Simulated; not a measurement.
# Sc with a Sc vacancy: unfolded bands

Wanted: the spectral function A(k,E) of Sc with a Sc vacancy along the parent's path.

Method: DFT, PBE, plane-wave PAW, default files, scalar-relativistic.

## Step 1: The host crystal

It takes space group P6_3/mmc (No. 194, hexagonal). Conventional cell: a = 3.309 Å, b = 3.309 Å, c = 5.273 Å, α = 90.00°, β = 90.00°, γ = 120.00°. Nearest to Sc lie 12 Sc at 3.26 to 3.31 Å.

## Step 2: The host crystal

The perfect host is the reference for the supercell.

The input, input.yaml:

```yaml
crystal:
  lattice:
    - [3.309, 0.0, 0.0]
    - [-1.6545, 2.8656780611, 0.0]
    - [0.0, 0.0, 5.2733]
  atoms:
    - { symbol: Sc, position: [0.6666666667, 0.3333333333, 0.75] }
    - { symbol: Sc, position: [0.3333333333, 0.6666666667, 0.25] }
kpoints:
  mp_grid: { grid: [12, 12, 4] }
scf:
  occupations: { method: fermi_dirac, width: 0.05 }
  n_extra_bands: 4
hamiltonian:
  xc: pbe
  pseudopotentials: { kind: paw }
output:
  forces: true
  stress: true
```

Started as:

```
$ dft run input.yaml --threads 4 --pin off --max-ram 10240MiB --backend cpu --events-out ev --progress --plain --runs-dir out
```

Numbers of over 12 decimals in the logs are rounded to 6 here.

What it wrote:

```text
scf.n_extra_bands = 4 over 11 filled bands (N_el = 22.0): the run solves 15 bands
Engine: dft, x86_64-unknown-linux-gnu
Pseudopotentials: kind: paw
Pseudopotential: Sc, paw, valence charge 11, recommended cutoff 420 eV (normal), Sc.paw
Functional definition: PBE
  parameter kappa = 0.804
  parameter beta = 0.066725
  exchange = pbe_x(kappa = kappa, mu = beta*pi^2/3)
  correlation = pbe_c(beta = beta)
Crystal: 2 atoms, lattice volume = 50.004 Å³
Basis set: ecut = 420 eV, 989 PW (Γ), exchange–correlation on 48×48×72 points (8 copies of the dense FFT grid, shifted against one another)
Bands: 15, of which v1, the nominal top of the filled ones, is band 11 counted from 1 (10 counted from 0)
Symmetry: 24 space group operations
Space group: P63/mmc (ITA 194), of the structure as read, at distance tolerance 3.7e-5 Å
k-points: 57 of 576
Non-local potential: Sc, projectors of the file, l = 0: 3, l = 1: 2, l = 2: 3, l = 3: 1
PAW form: soft (Blöchl's): semilocal exchange-correlation on the pseudo side does not see the compensation charge
PAW one-centre angular grid: Sc, 590 points (default); XC on 64 Gauss nodes
Initial density: superposition of atomic densities (neutral atoms: chi_scale 0, normalization atom), corrected by the library's trained network
Initial wavefunctions: pseudopotential atomic-orbital guess
Functional: x = pbe(κ = 0.804, μ = 0.219515), c = pbe(β = 0.066725)
SCF iter   1: F=—  HF=-4271.636353 eV  |F-HF|=—  |Δ(HF+E_count)|=         —  Δρ=2.10e-3  dr2=1.80e-3  ethr=1.77e-3  ⟨swp⟩=3.4  Hψ=3588  notcnv=0
preconditioner: auto → none  [metal: Δε(μ)=0.037 eV  Ē_g=2.476 eV  σ=0.050 eV  W_gap=0.18  n_scr=8 (ndim 8)  ℏωp=12.9 eV  f_vac=0.000  D(μ)=3.45/eV (n_scr^D=34)  sad-step TF]
SCF iter   2: F=—  HF=-4271.635638 eV  |F-HF|=—  |Δ(HF+E_count)|=   7.15e-4  Δρ=1.24e-3  dr2=7.30e-4  ethr=8.18e-6  ⟨swp⟩=1.1  Hψ=1343  notcnv=0
SCF iter   3: F=—  HF=-4271.635666 eV  |F-HF|=—  |Δ(HF+E_count)|=   2.88e-5  Δρ=1.05e-4  dr2=4.66e-6  ethr=3.32e-6  ⟨swp⟩=2.0  Hψ=1022  notcnv=0
SCF iter   4: F=—  HF=-4271.635642 eV  |F-HF|=—  |Δ(HF+E_count)|=   2.41e-5  Δρ=2.08e-5  dr2=2.02e-7  ethr=2.12e-8  ⟨swp⟩=2.8  Hψ=1502  notcnv=0
iter 5 did not close the SCF: its close was put off for the readings that it lacked (scf_convergence_deferred on its scf_iter line)
SCF iter   5: F=-4271.635642 eV  HF=-4271.635642 eV  |F-HF|=1.05e-8  |Δ(HF+E_count)|=   1.13e-8  Δρ=6.35e-6  dr2=1.63e-8  ethr=9.19e-10  ⟨swp⟩=2.0  Hψ=1432  notcnv=0
SCF iter   6: F=-4271.635642 eV  HF=-4271.635642 eV  |F-HF|=1.32e-10  |Δ(HF+E_count)|=   3.37e-9  Δρ=6.94e-7  dr2=1.21e-10  ethr=7.41e-11  ⟨swp⟩=1.0  Hψ=2628  notcnv=0
SCF 1 converged in 6 iterations: F = -4271.635642 eV  dr2 = 1.21e-10
  greatest PAW one-centre occupation: 0.998 electrons in one spin orbital (limit 2), on the Sc atom at site 1 (counted from 0), in its partial waves of l = 0
SCF converged after 6 iterations
Free energy (F): -4271.635642 eV
Harris-Foulkes:  -4271.635642 eV  (|F-HF|=1.32e-10)
Internal energy: -4271.605650 eV  (E = F + TS)
E sigma→0 (E₀):  -4271.620646 eV
Entropy (-TS):   -0.029993 eV (-14.996 meV/atom)
Fermi energy:    9.098216 eV
--- Per-component energies (eV) ---
  E_band       = -341.580936
  E_kinetic    = 520.058911
  E_local      = -1698.092400  (includes V_loc(G=0)·N_el)
  E_nonlocal   = 166.289676
  E_hartree    = 579.665412
  E_xc         = -207.881492
  E_vxc        = -257.245517  (∫ρ·V_xc dr)
  E_paw        = -1910.858080  (= ΣΔE_a)
  E_vpaw       = -231.922429  (= ΣTr[D̂ρ^β])
  E_aug_tail   = 0.000021  (compensation charges beyond the density's cutoff)
  E_ewald      = -1720.787699
  E_smearing   = -0.029993  (= −TS)
  E_closure    = 0.000000  (closes the sum)
  Σ components = -4271.635642   (vs F -4271.635642, Δ=0.00e0)
--- Forces (eV/Å), atoms counted from 1 ---
  atom   1  Sc     0.00000000     0.00000000     0.00000000
  atom   2  Sc     0.00000000    -0.00000000     0.00000000
  max |Σ_I F_I| component: 0.00e0 eV/Å
--- Stress (GPa, compression-positive) ---
       -0.120781       0.000000       0.000000
        0.000000      -0.120781       0.000000
        0.000000       0.000000      -2.165498
  P = ⅓ Tr σ = -0.8024 GPa (-8.024 kbar)
```

Elapsed: 0.58 s, on 4 threads of Intel Xeon at 2.60GHz (Ice Lake), shared host; peak memory 0.42 GiB.

Reading the cycles: dr2 is the Hartree energy of the density residual (eV), the measure of convergence; HF is the Harris–Foulkes estimate of the energy, which meets the free energy F at convergence.

Numbers from this step:

```yaml
free_energy: -4271.6356 eV
energy_at_zero_smearing: -4271.6206 eV
smearing_term_ts: 0.02999 eV
fermi_energy: 9.098 eV
symmetry_operations: 24
pressure: -0.8024 GPa
```

The run ends at a pressure of -0.80 GPa.

## Step 3: Relaxing the atoms

System of this step: Sc. The cell holds 15 atoms: 15 Sc. Its edges and angles: a = 7.788 Å, b = 7.788 Å, c = 8.462 Å, α = 115.0°, β = 65.0°, γ = 85.2°. It derives from Sc. How the cell was made: vacancy; removed: Sc. Nearest the centre at fractional (0.208, 0.458, 0.500): Sc8 at 3.26 Å, Sc3 at 3.26 Å, Sc1 at 3.26 Å, Sc4 at 3.26 Å, Sc7 at 3.26 Å, Sc2 at 3.26 Å, Sc11 at 3.31 Å, Sc12 at 3.31 Å.

Atoms near a foreign or missing neighbour move off the ideal sites, so they are relaxed first.

The input, input.yaml:

```yaml
crystal:
  lattice:
    - [-4.9635, 2.8656780611, 5.2733]
    - [-4.9635, 2.8656780611, -5.2733]
    - [-3.309, -5.7313561222, 5.2733]
  atoms:
    - { symbol: Sc, position: [0.2916666666, 0.0416666666, 0.5] }
    - { symbol: Sc, position: [0.7916666666, 0.5416666667, 0.5] }
    - { symbol: Sc, position: [0.6666666667, 0.1666666667, 0.25] }
    - { symbol: Sc, position: [0.1666666666, 0.6666666667, 0.25] }
    - { symbol: Sc, position: [0.0416666666, 0.2916666667, 0.0] }
    - { symbol: Sc, position: [0.5416666666, 0.7916666667, 0.0] }
    - { symbol: Sc, position: [0.9166666666, 0.9166666667, 0.75] }
    - { symbol: Sc, position: [0.4166666666, 0.4166666666, 0.75] }
    - { symbol: Sc, position: [0.7083333334, 0.9583333334, 0.5] }
    - { symbol: Sc, position: [0.5833333333, 0.5833333334, 0.25] }
    - { symbol: Sc, position: [0.0833333334, 0.0833333334, 0.25] }
    - { symbol: Sc, position: [0.9583333334, 0.7083333333, 0.0] }
    - { symbol: Sc, position: [0.4583333334, 0.2083333333, 0.0] }
    - { symbol: Sc, position: [0.8333333333, 0.3333333334, 0.75] }
    - { symbol: Sc, position: [0.3333333334, 0.8333333333, 0.75] }
kpoints:
  mp_grid: { grid: [4, 4, 4] }
scf:
  occupations: { method: fermi_dirac, width: 0.05 }
  n_extra_bands: 17
hamiltonian:
  xc: pbe
  pseudopotentials: { kind: paw }
output:
  forces: true
relax:
  f_tol: 0.04
  max_steps: 40
```

What it wrote:

```text
[...]
Crystal: 15 atoms, lattice volume = 400.034 Å³
Basis set: ecut = 420 eV, 7789 PW (Γ), exchange–correlation on 108×108×120 points (8 copies of the dense FFT grid, shifted against one another)
Bands: 100, of which v1, the nominal top of the filled ones, is band 83 counted from 1 (82 counted from 0)
Symmetry: 4 space group operations
[...]
k-points: 18 of 64 (time reversal used)
[...]
SCF iter   1: F=—  HF=-32035.265412 eV  |F-HF|=—  |Δ(HF+E_count)|=         —  Δρ=4.48e-3  dr2=3.30e-1  ethr=1.77e-3  ⟨swp⟩=10.7  Hψ=9028  notcnv=0
[...]
SCF iter   6: F=-32035.239040 eV  HF=-32035.239046 eV  |F-HF|=5.35e-6  |Δ(HF+E_count)|=   8.75e-6  Δρ=3.86e-5  dr2=1.65e-5  ethr=2.42e-8  ⟨swp⟩=4.1  Hψ=4777  notcnv=0
SCF 1 converged in 6 iterations: F = -32035.239040 eV  dr2 = 1.65e-5
[...]
relax step   1: F+E_penalty+E_count = -32035.23904045 eV  Δ(F+E_penalty+E_count) = +0.000e0 eV  max|allowed force component| = 3.143e-1 eV/Å  Δτ_max = 0.0000 Å  (6 SCF iters, dr2 threshold 4.00e-5 eV, accepted)
[...]
iter 1 solved again at ethr=5.52e-4 eV; its pass at ethr=3.10e-3 eV (dr2=9.11e-1 eV) is discarded
[...]
SCF iter   7: F=-32035.314573 eV  HF=-32035.314574 eV  |F-HF|=1.76e-6  |Δ(HF+E_count)|=   3.83e-6  Δρ=2.39e-5  dr2=5.06e-6  ethr=3.74e-9  ⟨swp⟩=4.2  Hψ=5308  notcnv=0
SCF 2 converged in 7 iterations: F = -32035.314573 eV  dr2 = 5.06e-6
relax step   2: F+E_penalty+E_count = -32035.31457254 eV  Δ(F+E_penalty+E_count) = -7.553e-2 eV  max|allowed force component| = 1.342e-1 eV/Å  Δτ_max = 0.0872 Å  (7 SCF iters, dr2 threshold 6.17e-6 eV, accepted)
SCF iter   1: F=—  HF=-32035.330399 eV  |F-HF|=—  |Δ(HF+E_count)|=         —  Δρ=1.80e-3  dr2=7.36e-2  ethr=3.07e-4  ⟨swp⟩=3.3  Hψ=3060  notcnv=0
[...]
SCF iter   8: F=-32035.323588 eV  HF=-32035.323588 eV  |F-HF|=2.03e-8  |Δ(HF+E_count)|=  3.64e-10  Δρ=2.05e-6  dr2=3.47e-8  ethr=6.06e-11  ⟨swp⟩=4.1  Hψ=4877  notcnv=0
SCF 3 converged in 8 iterations: F = -32035.323588 eV  dr2 = 3.47e-8
relax step   3: F+E_penalty+E_count = -32035.32358755 eV  Δ(F+E_penalty+E_count) = -9.015e-3 eV  max|allowed force component| = 2.722e-2 eV/Å  Δτ_max = 0.0228 Å  (8 SCF iters, accepted)
SCF converged after 8 iterations
Free energy (F): -32035.323588 eV
[...]
Internal energy: -32035.079519 eV  (E = F + TS)
E sigma→0 (E₀):  -32035.201553 eV
Entropy (-TS):   -0.244069 eV (-16.271 meV/atom)
Fermi energy:    8.358882 eV
[...]
--- Forces (eV/Å), atoms counted from 1 ---
  atom   1  Sc    -0.00051265     0.00029598    -0.02722282
  atom   2  Sc    -0.00051265     0.00029598     0.02722282
  atom   3  Sc    -0.00548390     0.00303745     0.01050275
  atom   4  Sc    -0.00548390     0.00303745    -0.01050275
  atom   5  Sc     0.00070697    -0.00040817    -0.00000000
  atom   6  Sc     0.00070697    -0.00040817     0.00000000
  atom   7  Sc    -0.00537246     0.00323047    -0.01050275
  atom   8  Sc    -0.00537246     0.00323047     0.01050275
  atom   9  Sc    -0.00053329     0.00030790     0.00000000
  atom  10  Sc     0.00621100    -0.00056094     0.00000000
  atom  11  Sc     0.00174704    -0.00814100    -0.00000000
  atom  12  Sc     0.00676435     0.00896954     0.00000000
  atom  13  Sc    -0.00438568    -0.01034287     0.00000000
  atom  14  Sc     0.00792384     0.00255752     0.00000000
  atom  15  Sc     0.00359129    -0.00509842     0.00000000
  max |Σ_I F_I| component: 5.53e-6 eV/Å
--- Relaxed structure (3 steps of the walk, 3 accepted, 0 SCFs on fresh bases) ---
  F+E_penalty+E_count = -32035.32358755 eV   max|allowed force component| = 2.722e-2 eV/Å
  atoms:
    - { symbol: Sc, position: [0.295846, 0.044889, 0.5] }
    - { symbol: Sc, position: [0.794889, 0.545846, 0.500000] }
    - { symbol: Sc, position: [0.674979, 0.161345, 0.249218] }
    - { symbol: Sc, position: [0.162127, 0.674197, 0.249218] }
    - { symbol: Sc, position: [0.037922, 0.287922, 0.0] }
    - { symbol: Sc, position: [0.537922, 0.787922, 5.551115123125783e-17] }
    - { symbol: Sc, position: [0.911345, 0.924979, 0.750782] }
    - { symbol: Sc, position: [0.424197, 0.412127, 0.750782] }
    - { symbol: Sc, position: [0.709764, 0.959764, 0.500000] }
    - { symbol: Sc, position: [0.583309, 0.586811, 0.253502] }
    - { symbol: Sc, position: [0.085056, 0.075561, 0.240506] }
    - { symbol: Sc, position: [0.954837, 0.707102, 0.00226527] }
    - { symbol: Sc, position: [0.457102, 0.204837, -0.00226527] }
    - { symbol: Sc, position: [0.825561, 0.335056, 0.759494] }
    - { symbol: Sc, position: [0.336811, 0.833309, 0.746498] }
```

Run time: 26 s. Hardware: 4 threads; peak memory 1.4 GiB; 1.7 min of CPU time.

This run has no spin polarisation although its electron count is odd.

Step by step:

```csv
step,energy less that of the first step (eV),largest force component (eV/Å)
1,0.0000,0.3143
2,-0.0755,0.1342
3,-0.0845,0.0272
```

The run keeps the 4 symmetry operations that it works with, so distortions that break them were not tested.

The atoms that moved most (Å):

```csv
atom,dx,dy,dz,length
Sc11,0.061,0.037,0.000,0.072
Sc14,-0.001,-0.072,0.000,0.072
Sc8,-0.017,0.004,0.068,0.070
Sc3,-0.012,0.013,0.068,0.070
Sc4,-0.012,0.013,-0.068,0.070
Sc7,-0.017,0.004,-0.068,0.070
Sc5,0.037,-0.021,0.000,0.043
Sc6,0.037,-0.021,0.000,0.043
```

Numbers from this step:

* free energy: -32035.3236 eV
* energy at zero smearing: -32035.2016 eV
* smearing term TS: 0.2441 eV
* Fermi energy: 8.359 eV
* symmetry operations: 4

The relaxation ends 5.6 meV an atom lower, with a largest force component of 0.027 eV/Å.

## Step 4: Effective bands

The supercell folds the bands of 8 small cells together. Projecting each state on the small cell's wave vectors undoes that and gives the initial-state part of what angle-resolved photoemission maps, without matrix elements.

The input, input.yaml:

```yaml
crystal:
  lattice:
    - [-4.9635, 2.8656780611, 5.2733]
    - [-4.9635, 2.8656780611, -5.2733]
    - [-3.309, -5.7313561222, 5.2733]
  atoms:
    - { symbol: Sc, position: [0.2958460984, 0.0448891945, 0.5] }
    - { symbol: Sc, position: [0.7948891945, 0.5458460984, 0.5] }
    - { symbol: Sc, position: [0.6749789406, 0.161344659, 0.2492180245] }
    - { symbol: Sc, position: [0.1621266345, 0.6741969651, 0.2492180245] }
    - { symbol: Sc, position: [0.0379217145, 0.2879217145, 0.0] }
    - { symbol: Sc, position: [0.5379217145, 0.7879217145, 0.0] }
    - { symbol: Sc, position: [0.911344659, 0.9249789406, 0.7507819755] }
    - { symbol: Sc, position: [0.4241969651, 0.4121266345, 0.7507819755] }
    - { symbol: Sc, position: [0.7097642513, 0.9597642513, 0.5] }
    - { symbol: Sc, position: [0.5833087691, 0.5868108099, 0.2535020408] }
    - { symbol: Sc, position: [0.0850558391, 0.0755613473, 0.2405055082] }
    - { symbol: Sc, position: [0.9548372289, 0.7071024998, 0.0022652709] }
    - { symbol: Sc, position: [0.4571024998, 0.2048372289, -0.0022652709] }
    - { symbol: Sc, position: [0.8255613473, 0.3350558391, 0.7594944918] }
    - { symbol: Sc, position: [0.3368108099, 0.8333087691, 0.7464979592] }
kpoints:
  mp_grid: { grid: [4, 4, 4] }
scf:
  occupations: { method: fermi_dirac, width: 0.05 }
  n_extra_bands: 21
hamiltonian:
  xc: pbe
  pseudopotentials: { kind: paw }
output:
  forces: true
  stress: true
  dos:
    projected: true
    de: 0.05
    e_range: [-30, 12]
    method: { smearing: { sigma: 0.1, scheme: gaussian } }
  eigenstates:
    kpoints:
      - [0.0, 0.0, 0.0]
      - [-0.05, -0.05, -0.1]
      - [-0.1, -0.1, -0.2]
      - [-0.15, -0.15, -0.3]
      - [-0.2, -0.2, -0.4]
      - [-0.25, -0.25, -0.5]
      # [... 38 more points ...]
      - [0.41666667, 0.41666667, 0.22222333]
      - [0.5, -0.5, 0.166668]
    e_range: [-9.0, 4.0]
    unfold: { supercell_matrix: [[-1, 1, 1], [-1, 1, -1], [-2, -2, 1]] }
  write_density: true
  write_potential: true
  elf: true
  volumetric_format: npy
```

What it wrote:

```text
[...]
Crystal: 15 atoms, lattice volume = 400.034 Å³
Basis set: ecut = 420 eV, 7789 PW (Γ), exchange–correlation on 108×108×120 points (8 copies of the dense FFT grid, shifted against one another)
Bands: 104, of which v1, the nominal top of the filled ones, is band 83 counted from 1 (82 counted from 0)
Symmetry: 4 space group operations
[...]
k-points: 18 of 64 (time reversal used)
[...]
SCF iter   1: F=—  HF=-32035.346514 eV  |F-HF|=—  |Δ(HF+E_count)|=         —  Δρ=4.51e-3  dr2=3.13e-1  ethr=1.77e-3  ⟨swp⟩=9.2  Hψ=9017  notcnv=0
[...]
SCF iter   9: F=-32035.323588 eV  HF=-32035.323588 eV  |F-HF|=1.84e-9  |Δ(HF+E_count)|=   1.76e-8  Δρ=1.31e-6  dr2=1.10e-8  ethr=6.06e-11  ⟨swp⟩=9.8  Hψ=9873  notcnv=0
SCF 1 converged in 9 iterations: F = -32035.323588 eV  dr2 = 1.10e-8
[...]
NSCF: frozen V_eff on 46 k-points
SCF converged after 9 iterations
Free energy (F): -32035.323588 eV
[...]
Internal energy: -32035.079521 eV  (E = F + TS)
E sigma→0 (E₀):  -32035.201554 eV
Entropy (-TS):   -0.244067 eV (-16.271 meV/atom)
Fermi energy:    8.358880 eV
[...]
--- Forces (eV/Å), atoms counted from 1 ---
  atom   1  Sc    -0.00050822     0.00029342    -0.02718272
  atom   2  Sc    -0.00050822     0.00029342     0.02718272
  atom   3  Sc    -0.00551076     0.00303938     0.01050883
  atom   4  Sc    -0.00551076     0.00303938    -0.01050883
  atom   5  Sc     0.00074061    -0.00042759    -0.00000000
  atom   6  Sc     0.00074061    -0.00042759     0.00000000
  atom   7  Sc    -0.00538756     0.00325277    -0.01050883
  atom   8  Sc    -0.00538756     0.00325277     0.01050883
  atom   9  Sc    -0.00051409     0.00029681     0.00000000
  atom  10  Sc     0.00618422    -0.00057150    -0.00000000
  atom  11  Sc     0.00176228    -0.00814618     0.00000000
  atom  12  Sc     0.00676298     0.00896017     0.00000000
  atom  13  Sc    -0.00437825    -0.01033700     0.00000000
  atom  14  Sc     0.00793594     0.00254691     0.00000000
  atom  15  Sc     0.00358704    -0.00506994    -0.00000000
  max |Σ_I F_I| component: 8.27e-6 eV/Å
--- Stress (GPa, compression-positive) ---
       -0.990890      -0.094445       0.000000
       -0.094445      -1.099945       0.000000
        0.000000       0.000000      -2.070628
  P = ⅓ Tr σ = -1.3872 GPa (-13.872 kbar)
--- Band table (eV; the first three rows and the last of 18) ---
  k-point 0: bands = [... 79 lower, 8.1133, 8.1645, 8.2284, 8.4897, 8.5422, 8.5693, 8.6874, 8.7094, ... 17 higher]
  k-point 1: bands = [... 79 lower, 8.0976, 8.1189, 8.4285, 8.4419, 8.4787, 8.5317, 8.6888, 8.7562, ... 17 higher]
  k-point 2: bands = [... 79 lower, 8.0729, 8.2933, 8.3031, 8.4720, 8.4726, 8.4938, 8.6081, 8.7522, ... 17 higher]
  k-point 17: bands = [... 79 lower, 8.1553, 8.3599, 8.3884, 8.4222, 8.4250, 8.4916, 8.5035, 8.5077, ... 17 higher]
```

Wall time 55 s (4 threads); peak memory 2.2 GiB; 3.6 min of CPU time.

Numbers from this step:

- pressure: -1.387 GPa
- zero of energy: Fermi level
- share of occupied states in no projected shell: 0.015 of the occupied states in the window
- DOS at the Fermi level: 29.75 states/eV/cell

A(k,E), total over k along the path and E. Zero: Fermi level.

Ten even steps from '_' (0.01 eV⁻¹) to '@' (3.80 eV⁻¹), each cell a mean:
```
::--::::----==============--::--::--==++++++++++++====--....
--::::--::......::::::::::::--::------==++++++==--::--++++==
..::------::::....::::::::------..........::--==++++++**@@@@
____..--++====++++########**--..____________....::::::::==%%
____..--==++++****####++--::::..________________......--++--
..::::......--====::::::..__..::..____________..::==++++::..
::::______..--::..____....____..::::__________::==--::..____
__________::____________::________....______::==..__________
________....____________....________..____..==..____________
________..________________..________....::==::______________
______....________________..__________==++::________________
____....____________________::______..::..__________________
__..::______________________..::____::______________________
::::__________________________..::::..______________________
..______________________________..__________________________
____________________________________________________________
____________________________________________________________
____________________________________________________________
____________________________________________________________
____________________________________________________________
____________________________________________________________
____________________________________________________________
```
Columns: k along the path (Å⁻¹) from 0 to 5.32 (not evenly spaced); rows upwards: E (eV) from -8.7 to 1.31.

Peaks of A(k,E) at the labelled points: for each region the eleven nearest the zero at most, each over 6 % of that point's highest, less those above the energy where the solved bands run out; weight and spread sum the levels within three half widths or 0.3 eV, so near peaks share levels. Peaks of the spectral function:

```csv
point,weight on,E (eV),A (1/eV),weight near the peak,rms spread of levels (eV)
Γ,total,-4.96,1.564,0.977,0
Γ,total,-1.58,1.354,0.949,0.145
Γ,total,0.56,1.649,1.161,0.181
M,total,-1.44,1.752,1.764,0.269
M,total,-0.82,2.306,2.364,0.299
M,total,-0.22,1.984,2.079,0.266
K,total,-0.48,4.938,3.727,0.149
K,total,0.98,2.31,1.923,0.216
A,total,-3.52,2.695,1.878,0.071
A,total,0.88,2.454,3.476,0.319
L,total,-1.32,2.78,1.836,0.073
L,total,0.14,2.514,1.911,0.182
H,total,-0.02,4.423,5.066,0.248
```

(Continued in part 2 of 2.)

[Logs are printed without paths, hosts, clocks, repeated set-up lines and the standing remarks that a program may print on its own settings, such as how far it seeks lower states.]

[Hosts, paths, dates, database ids (printed as entryN), source tags and the programs' standing remarks are cut or masked in the printed files.]

[Maps of the electrostatic potential energy from the program leave out the sawtooth potential of an applied field or a dipole correction, so their vacuum need not be flat; work functions include it.]
